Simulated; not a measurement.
# Charge state −1 of H_O in GaBO3 (R-3c), part 2 of 2

Aim: the structure, spin and electronic states of H_O in GaBO3 (R-3c) with charge −1. The model is a cell of 80 host atoms with 1 O taken out and 1 H put in.

Plane-wave PAW DFT, PBEsol; relaxation and single points of a defect supercell at fixed charge in a uniform background.

So far: Set-up; Geometry, PBEsol.

**2. Geometry, PBEsol (continued)**

Level of this step: plane-wave PAW DFT, PBEsol; relaxation of all atoms of a defect supercell at fixed charge in a uniform background.

The steps of the relaxation:

```csv
step,energy less that of the first step (eV),largest force component (eV/Å)
1,0.0000,3.3876
2,-1.9093,1.6338
3,-2.4192,1.2483
4,-2.6937,0.2542
5,-2.7124,0.1960
6,-2.7333,0.0806
7,-2.7437,0.1177
8,-2.7970,0.2966
9,-2.8551,0.4672
10,-2.9444,0.7490
11,-3.0346,0.9520
12,-3.0664,1.4479
13,-3.1992,1.3959
14,-3.3175,0.5555
15,-3.3501,0.1875
16,-3.3666,0.0882
17,-3.3698,0.0823
18,-3.3717,0.0598
19,-3.3740,0.0537
20,-3.3751,0.0277
21,-3.3758,0.0197
```

The atoms that moved most (Å, from the sites as typed, ahead of the random displacement, the mean shift of all atoms taken out):

```csv
atom,dx,dy,dz,length
H46,-0.007,0.294,-0.871,0.919
Ga72,0.041,0.357,-0.013,0.359
B63,0.072,-0.274,0.099,0.300
O70,-0.096,0.016,0.261,0.278
O77,0.015,-0.159,0.129,0.205
O49,0.057,0.025,-0.141,0.154
Ga71,0.020,-0.110,0.078,0.136
O59,0.038,0.013,0.122,0.128
```

The largest force component ends at 0.0197 eV/Å, within the tolerance of 0.02 eV/Å. The energy fell by 3.38 eV, counted from the randomly displaced start.

Neighbours of H46 at the end:

```csv
atom,distance (Å)
B63,1.307
Ga41,1.742
O28,2.152
O49,2.175
O77,2.180
O25,2.356
O50,2.435
B4,2.436
```

**3. Single point on the relaxed structure**

Defect states can disperse in a cell of this size, so the energy is taken again at a 2×2×2 shifted mesh, on the relaxed structure. This run also reports how far each state near the gap is spread.

The sampling is now a 2×2×2 shifted mesh.

Input file qm1.point/input.yaml:

```yaml
crystal:
  checkpoint: "../qm1.relax.run"
  host: checkpoint
total_charge: -1
basis:
  ecutwfc: 420
  xc_grid: 2
hamiltonian:
  xc: pbesol
kpoints:
  mp_grid: { grid: [2, 2, 2], shift: [0.5, 0.5, 0.5] }
scf:
  occupations: { method: fermi_dirac, width: 0.01 }
  max_iter: 80
output:
  forces: true
  eigenvalues: true
  charged_corrections:
    epsilon: [3.9, 3.9, 3.48]
    static_epsilon: [10.39, 10.39, 11.08]
    defect_position: [0.625, 0.474462, 0.275538]
  eigenstates: { localisation: true }
  populations: true
  band_densities: [{ bands: [v1, v1] }, { bands: [c1, c1] }]
  write_density: true
  write_potential: true
  volumetric_format: npy
checkpoint:
  read: "../qm1.relax.run"
  write: "../qm1.point.run"
  compress: false
  write_wavefunctions: false
  write_every: 100000
```

Launch:

```console
> dft run input.yaml --threads 4 --pin off --max-ram 7536MiB --backend cpu --events-out ev --progress --plain --runs-dir out
```

Numbers of over 12 decimals in the logs are rounded to 6 here.

The log of the run:

```text
[...]
crystal.checkpoint: the structure is that of <dir>, a `relax` run, at its step 21: its result, under pbesol at a charge of -1 e; 80 atoms read, 0 with a starting moment; crystal.structure_sha256 for this input is
[...]
Crystal: 80 atoms, lattice volume = 688.139 Å³
Basis set: ecut = 420 eV, 13447 PW (Γ), exchange–correlation on 150×150×150 points (8 copies of the dense FFT grid, shifted against one another)
Bands: 350, of which v1, the nominal top of the filled ones, is band 270 counted from 1 (269 counted from 0)
Symmetry: 1 space group operations
[...]
k-points: 4 of 8 (time reversal used)
[...]
Stability of the state it starts from, as read at its close in the unpolarized treatment: not read negative (Ritz values of 1 − χ₀K, real part plus size of imaginary part, from 1.1 to 1.4, by its mixing steps under no symmetry)
[...]
iter 1 solved again at ethr=1.40e-6 eV; its pass at ethr=3.10e-3 eV (dr2=7.55e-3 eV) is discarded
[...]
SCF iter   7: F=-88747.561003 eV  HF=-88747.561003 eV  |F-HF|=2.19e-8  |Δ(HF+E_count)|=   3.31e-8  Δρ=1.22e-6  dr2=1.25e-8  ethr=1.85e-11  ⟨swp⟩=11.8  Hψ=8140  notcnv=0
SCF 1 converged in 7 iterations: F = -88747.561003 eV  dr2 = 1.25e-8
[...]
SCF converged after 7 iterations
Free energy (F): -88747.561003 eV
[...]
Internal energy: -88747.561003 eV  (E = F + TS)
E sigma→0 (E₀):  -88747.561003 eV
Fermi energy:    10.965482 eV
[...]
--- Forces (eV/Å), atoms counted from 1 ---
  atom   1  Ga    -0.00116080     0.00114865     0.00402371
  atom   2  Ga    -0.00366627    -0.00351876     0.00656392
  [... 12 atoms left out ...]
  atom  15  O     -0.00358417    -0.00470153    -0.01536776
  [... 9 atoms left out ...]
  atom  25  O     -0.00599330     0.05814189     0.00787283
  [... 2 atoms left out ...]
  atom  28  O      0.01568148    -0.02986150     0.00484010
  [... 12 atoms left out ...]
  atom  41  Ga     0.00174273     0.01280298    -0.01149179
  [... 3 atoms left out ...]
  atom  45  O      0.05180859    -0.02512214     0.04282646
  atom  46  H      0.05530285    -0.02517060     0.03781120
  atom  47  O      0.01674688    -0.00779843     0.00484449
  [... 15 atoms left out ...]
  atom  63  B     -0.03619008    -0.08956868     0.04674369
  [... 8 atoms left out ...]
  atom  72  Ga    -0.01367426     0.07469466    -0.04783404
  [... 4 atoms left out ...]
  atom  77  O     -0.02886092     0.02082319    -0.07549704
  [... 3 atoms left out ...]
  max |Σ_I F_I| component: 7.93e-6 eV/Å
[...]
F Makov-Payne    = n/a  (the rows are of the electrons' constant alone; dft place-levels tells what screens the charge)
[...]
--- Band table (eV) ---
[...]
[... further k-points left out ...]
--- Löwdin populations: 80 sites ---
  site symbol       q [e]
     0     Ga     11.9832
     1     Ga     11.9823
  [... 12 atoms left out ...]
    14      O      6.4854
  [... 9 atoms left out ...]
    24      O      6.5029
  [... 2 atoms left out ...]
    27      O      6.4929
  [... 12 atoms left out ...]
    40     Ga     12.0347
  [... 3 atoms left out ...]
    44      O      6.4936
    45      H      1.0107
    46      O      6.4894
  [... 15 atoms left out ...]
    62      B      2.8499
  [... 8 atoms left out ...]
    71     Ga     12.3397
  [... 4 atoms left out ...]
    76      O      6.5098
  [... 3 atoms left out ...]
  spilling = 0.004505 (of n_electrons = 540.000000)
--- Band densities, each state counted as filled ---
  window                                       electrons  max residual (eV)  cut levels
  bands: [v1, v1]                               2.000000             2.5e-9           0
  bands: [c1, c1]                               2.000000             2.2e-4           0
```

Wall time 73 s (4 threads of Arm Neoverse V2, shared host); peak memory 4.5 GiB.

Reading the cycles: dr2 is the Hartree energy of the density residual (eV), the measure of convergence; HF is the Harris–Foulkes estimate of the energy, which meets the free energy F at convergence.

Under PBEsol at a 2×2×2 shifted mesh the largest force component on this structure is 0.09 eV/Å.

From eigenstates.tsv, first k-point; energies on the run's zero. The participation number counts the atoms that a state is spread over, of 80; bands count from 0.

| spin | band | energy (eV) | occupation | participation | largest share on | share |
| --- | --- | --- | --- | --- | --- | --- |
| both | 264 | 7.411 | 2.00 | 33.0 | O59 | 0.07 |
| both | 265 | 7.431 | 2.00 | 23.8 | O70 | 0.11 |
| both | 266 | 7.484 | 2.00 | 17.5 | O38 | 0.16 |
| both | 267 | 7.549 | 2.00 | 17.8 | O25 | 0.11 |
| both | 268 | 7.577 | 2.00 | 7.9 | O77 | 0.31 |
| both | 269 | 10.058 | 2.00 | 8.7 | Ga72 | 0.23 |
| both | 270 | 11.835 | 0.00 | 60.0 | Ga41 | 0.04 |
| both | 271 | 12.255 | 0.00 | 58.5 | Ga41 | 0.04 |
| both | 272 | 12.818 | 0.00 | 20.6 | Ga41 | 0.16 |
| both | 273 | 13.117 | 0.00 | 22.5 | Ga72 | 0.13 |
| both | 274 | 13.350 | 0.00 | 51.8 | B34 | 0.05 |

Under PBEsol at the first k-point of a 2×2×2 shifted mesh, the highest filled state is spread over 9 of 80 atoms, and the lowest empty one, 1.78 eV above it, is spread over 60 of 80 atoms.

Valence electrons by atom (Löwdin), nearest atoms first, with the excess over far atoms of the same element, which can also hold differences between inequivalent host sites (the log counts sites from 0):

| atom | distance from the centre (Å) | electrons | excess |
| --- | --- | --- | --- |
| H46 | 0.92 | 1.011 | - |
| B63 | 1.12 | 2.850 | 0.428 |
| Ga72 | 1.72 | 12.340 | 0.355 |
| Ga41 | 2.08 | 12.035 | 0.050 |
| O77 | 2.24 | 6.510 | 0.017 |
| O25 | 2.33 | 6.503 | 0.010 |
| O47 | 2.72 | 6.489 | -0.004 |
| O45 | 2.76 | 6.494 | 0.000 |

Smooth density of the highest filled band in the ac plane at fractional y = 0.474, through the centre, with atoms of O and Ga and H within 0.45 Å of it.

Values in Å⁻³, 13 rows by 16 columns, each cell a mean:
```
0.00 0.00 0.00 0.00 0.00 0.00 0.00 0.00 0.00 0.00 0.00 0.00 0.00 0.00 0.00 0.00
0.00 0.00 0.00 0.00 0.00 0.00 0.00 0.00 0.00 0.00 0.00 0.00 0.00 0.00 0.00 0.00
0.00 0.00 0.00 0.00 0.00 0.00 0.00 0.00 0.00 0.00 0.00 0.00 0.00 0.00 0.00 0.00
0.00 0.00 0.00 0.00 0.00 0.00 0.00 0.00 0.00 0.00 0.00 0.00 0.00 0.00 0.00 0.00
0.00 0.00 0.00 0.00 0.00 0.00 0.00 0.00 0.00 0.00 0.00 0.00 0.00 0.00 0.00 0.00
0.00 0.00 0.00 0.00 0.00 0.00 0.00 0.01 0.01 0.00 0.00 0.00 0.00 0.00 0.00 0.00
0.00 0.00 0.00 0.00 0.00 0.00 0.00 0.04 0.04 0.04 0.01 0.00 0.00 0.00 0.00 0.00
0.00 0.00 0.00 0.00 0.00 0.00 0.00 0.02 0.10 0.13 0.08 0.01 0.00 0.00 0.00 0.00
0.00 0.00 0.00 0.00 0.00 0.00 0.00 0.00 0.02 0.10 0.13 0.05 0.00 0.00 0.00 0.00
0.00 0.00 0.00 0.00 0.00 0.00 0.01 0.00 0.02 0.05 0.04 0.05 0.01 0.01 0.01 0.01
0.00 0.00 0.00 0.00 0.00 0.00 0.00 0.00 0.01 0.13 0.12 0.01 0.01 0.00 0.00 0.01
0.00 0.00 0.00 0.00 0.00 0.00 0.00 0.00 0.00 0.01 0.04 0.02 0.00 0.00 0.00 0.00
0.00 0.00 0.00 0.00 0.00 0.00 0.00 0.00 0.00 0.00 0.00 0.00 0.00 0.00 0.00 0.00
```
Columns run along a (10.8 Å), rows up along c (10.8 Å). Atoms in or near the plane, at fractional coordinates: O at (0.13, 0.27), O at (0.12, 0.78), Ga at (0.00, 0.00), O at (0.37, 0.23), Ga at (0.00, 0.50), O at (0.38, 0.72), H at (0.61, 0.21), O at (0.63, 0.77), Ga at (0.50, 0.00), O at (0.88, 0.23), Ga at (0.53, 0.45), O at (0.88, 0.72).

Smooth density of the lowest empty band in the ac plane at fractional y = 0.474, through the centre, with atoms of O and Ga and H within 0.45 Å of it.

Ten even steps from '_' (-1.51 × 1e-2 Å⁻³) to '@' (3.49 × 1e-2 Å⁻³), each cell a mean:
```
----==----------------------------====----------------------
----------------------------------======--------------------
------------------------------------------------------------
----==------------------------------------------------------
----++##==------------------------==**++--------------------
------++++--------------------------==++==----------==------
------------------------------------------------------------
------------------------------------------------------------
------------------------------------------------------------
==------------------------====------------------------======
--==----------------------==++++==----------------------==--
__::==--------------------==++==++==--------------------==--
----====--------------------====::====--------------------==
--======----------------------==========--------------------
----------------------------------======--------------------
------------------------------------------------------------
----==**==--------------------------------------------------
------++++----------====--------==**++==------------====----
----------------------==--------==##@@##==------------==----
----------------------------------==####++------------------
--------------------------------------====------------------
------------------------------------------------------------
------------------------------------------------------------
..----------------------------..::--------------------------
```
Columns run along a (10.8 Å), rows up along c (10.8 Å). Atoms in or near the plane, at fractional coordinates: O at (0.13, 0.27), O at (0.12, 0.78), Ga at (0.00, 0.00), O at (0.37, 0.23), Ga at (0.00, 0.50), O at (0.38, 0.72), H at (0.61, 0.21), O at (0.63, 0.77), Ga at (0.50, 0.00), O at (0.88, 0.23), Ga at (0.53, 0.45), O at (0.88, 0.72).

Valence density in the ac plane at fractional y = 0.474, through the centre, with atoms of O and Ga and H within 0.45 Å of it. It is the smooth field of the valence electrons, not physical close to the nuclei.

Ten steps, logarithmic in the rise over the least value, from '0' (0 e/Å³) to '9' (25 e/Å³), each cell a mean:
```
675223321000013785222210000013
233211221000001233211211000000
122210111110000122210111110000
135431001222100134421001222100
136663101244310135663101244310
014675200245531014676310245531
101355310024553101355410024553
100022210001343100022210002333
100000100000122100000100000122
210000000000011100000000000123
741111000000012221111100000147
984222210000013663122210000137
775222210000012686322321000013
233211221000001356421121100000
122210011110000012221011110000
134421001222000001111001232100
136663101344310001111001244310
014676310246531012211000145541
101355310135542113431000024553
100123210012342101332100001333
100000110000122100111100000122
210000000000133210000000001133
741111000000147731110000011247
984223210000137983222100000137
```
Columns run along a (10.8 Å), rows up along c (10.8 Å). Atoms in or near the plane, at fractional coordinates: O at (0.13, 0.27), O at (0.12, 0.78), Ga at (0.00, 0.00), O at (0.37, 0.23), Ga at (0.00, 0.50), O at (0.38, 0.72), H at (0.61, 0.21), O at (0.63, 0.77), Ga at (0.50, 0.00), O at (0.88, 0.23), Ga at (0.53, 0.45), O at (0.88, 0.72).

From the caveats of place-levels on the PBEsol run of this state at a 2×2×2 shifted mesh, each cut to its opening words:

- charge −1: the far atoms show a dipole or second moment of the defect's charge, for which the correction takes or leaves out 0.292 eV: further moments aren't read, and [...]
- charge −1: its displacements don't fall off away from the defect: farther atoms stand 0.033 Å off the host's places

**4. Summary of results**

* charge: −1
* total moment: none, the run has no spin polarisation
* energy gained in the first finished relaxation of this state as set up: 3.38 eV, from the randomly displaced start
* largest displacement from the ideal sites: 0.92 Å
* neighbours of H46: B 1.31, Ga 1.74, O 2.15, O 2.17, O 2.18, O 2.36 Å
* correction by place-levels, image charge and alignment (PBEsol): 0.57 eV
* move of H46 off its site: 0.92 Å
* highest filled state at the first k-point: spread over 9 of 80 atoms
* lowest empty state at the first k-point: 1.78 eV above it, spread over 60 of 80 atoms

**Reading.** At charge −1 the cell relaxes by 3.38 eV from its start (a figure that depends in part on that start) in its first finished relaxation; after the last one (PBEsol) atoms stand up to 0.92 Å from the ideal sites; at the first k-point the highest filled state is spread over 9 of 80 atoms and the lowest empty one lies 1.78 eV above it. place-levels (PBEsol) holds charge −1 at 0 μB, and puts (0/−1) at 3.93 eV (with band filling) (no change of the lowest state) above the valence top, with a gap of 4.17 eV. The energy fell by 3.376 eV from the randomly displaced start; against the sites as typed, H46 ends farthest off, by 0.92 Å, once the mean shift is taken out. H46 ends 0.92 Å from where it was put, so the defect's name tells the start alone. Against a neutral run at the same places, place-levels reads the difference in charge as narrow (1.23 Å where it is widest against the cell, wide from 1.32 Å); the carrier so read can be that of either run. Keep in mind: PBEsol makes the gap too small and tends to spread out bound carriers.

[Logs are printed without paths, hosts, clocks, repeated set-up lines and the standing remarks that a program may print on its own settings, such as how far it seeks lower states.]

[Hosts, paths, dates, database ids (printed as entryN), source tags and the programs' standing remarks are cut or masked in the printed files.]

[A defect's name tells the site on which it was built; relaxed atoms can leave that site.]

[For some hosts the program warned that the k-mesh of the response run may be too coarse for force constants and the static dielectric constant; such warnings are not shown here.]
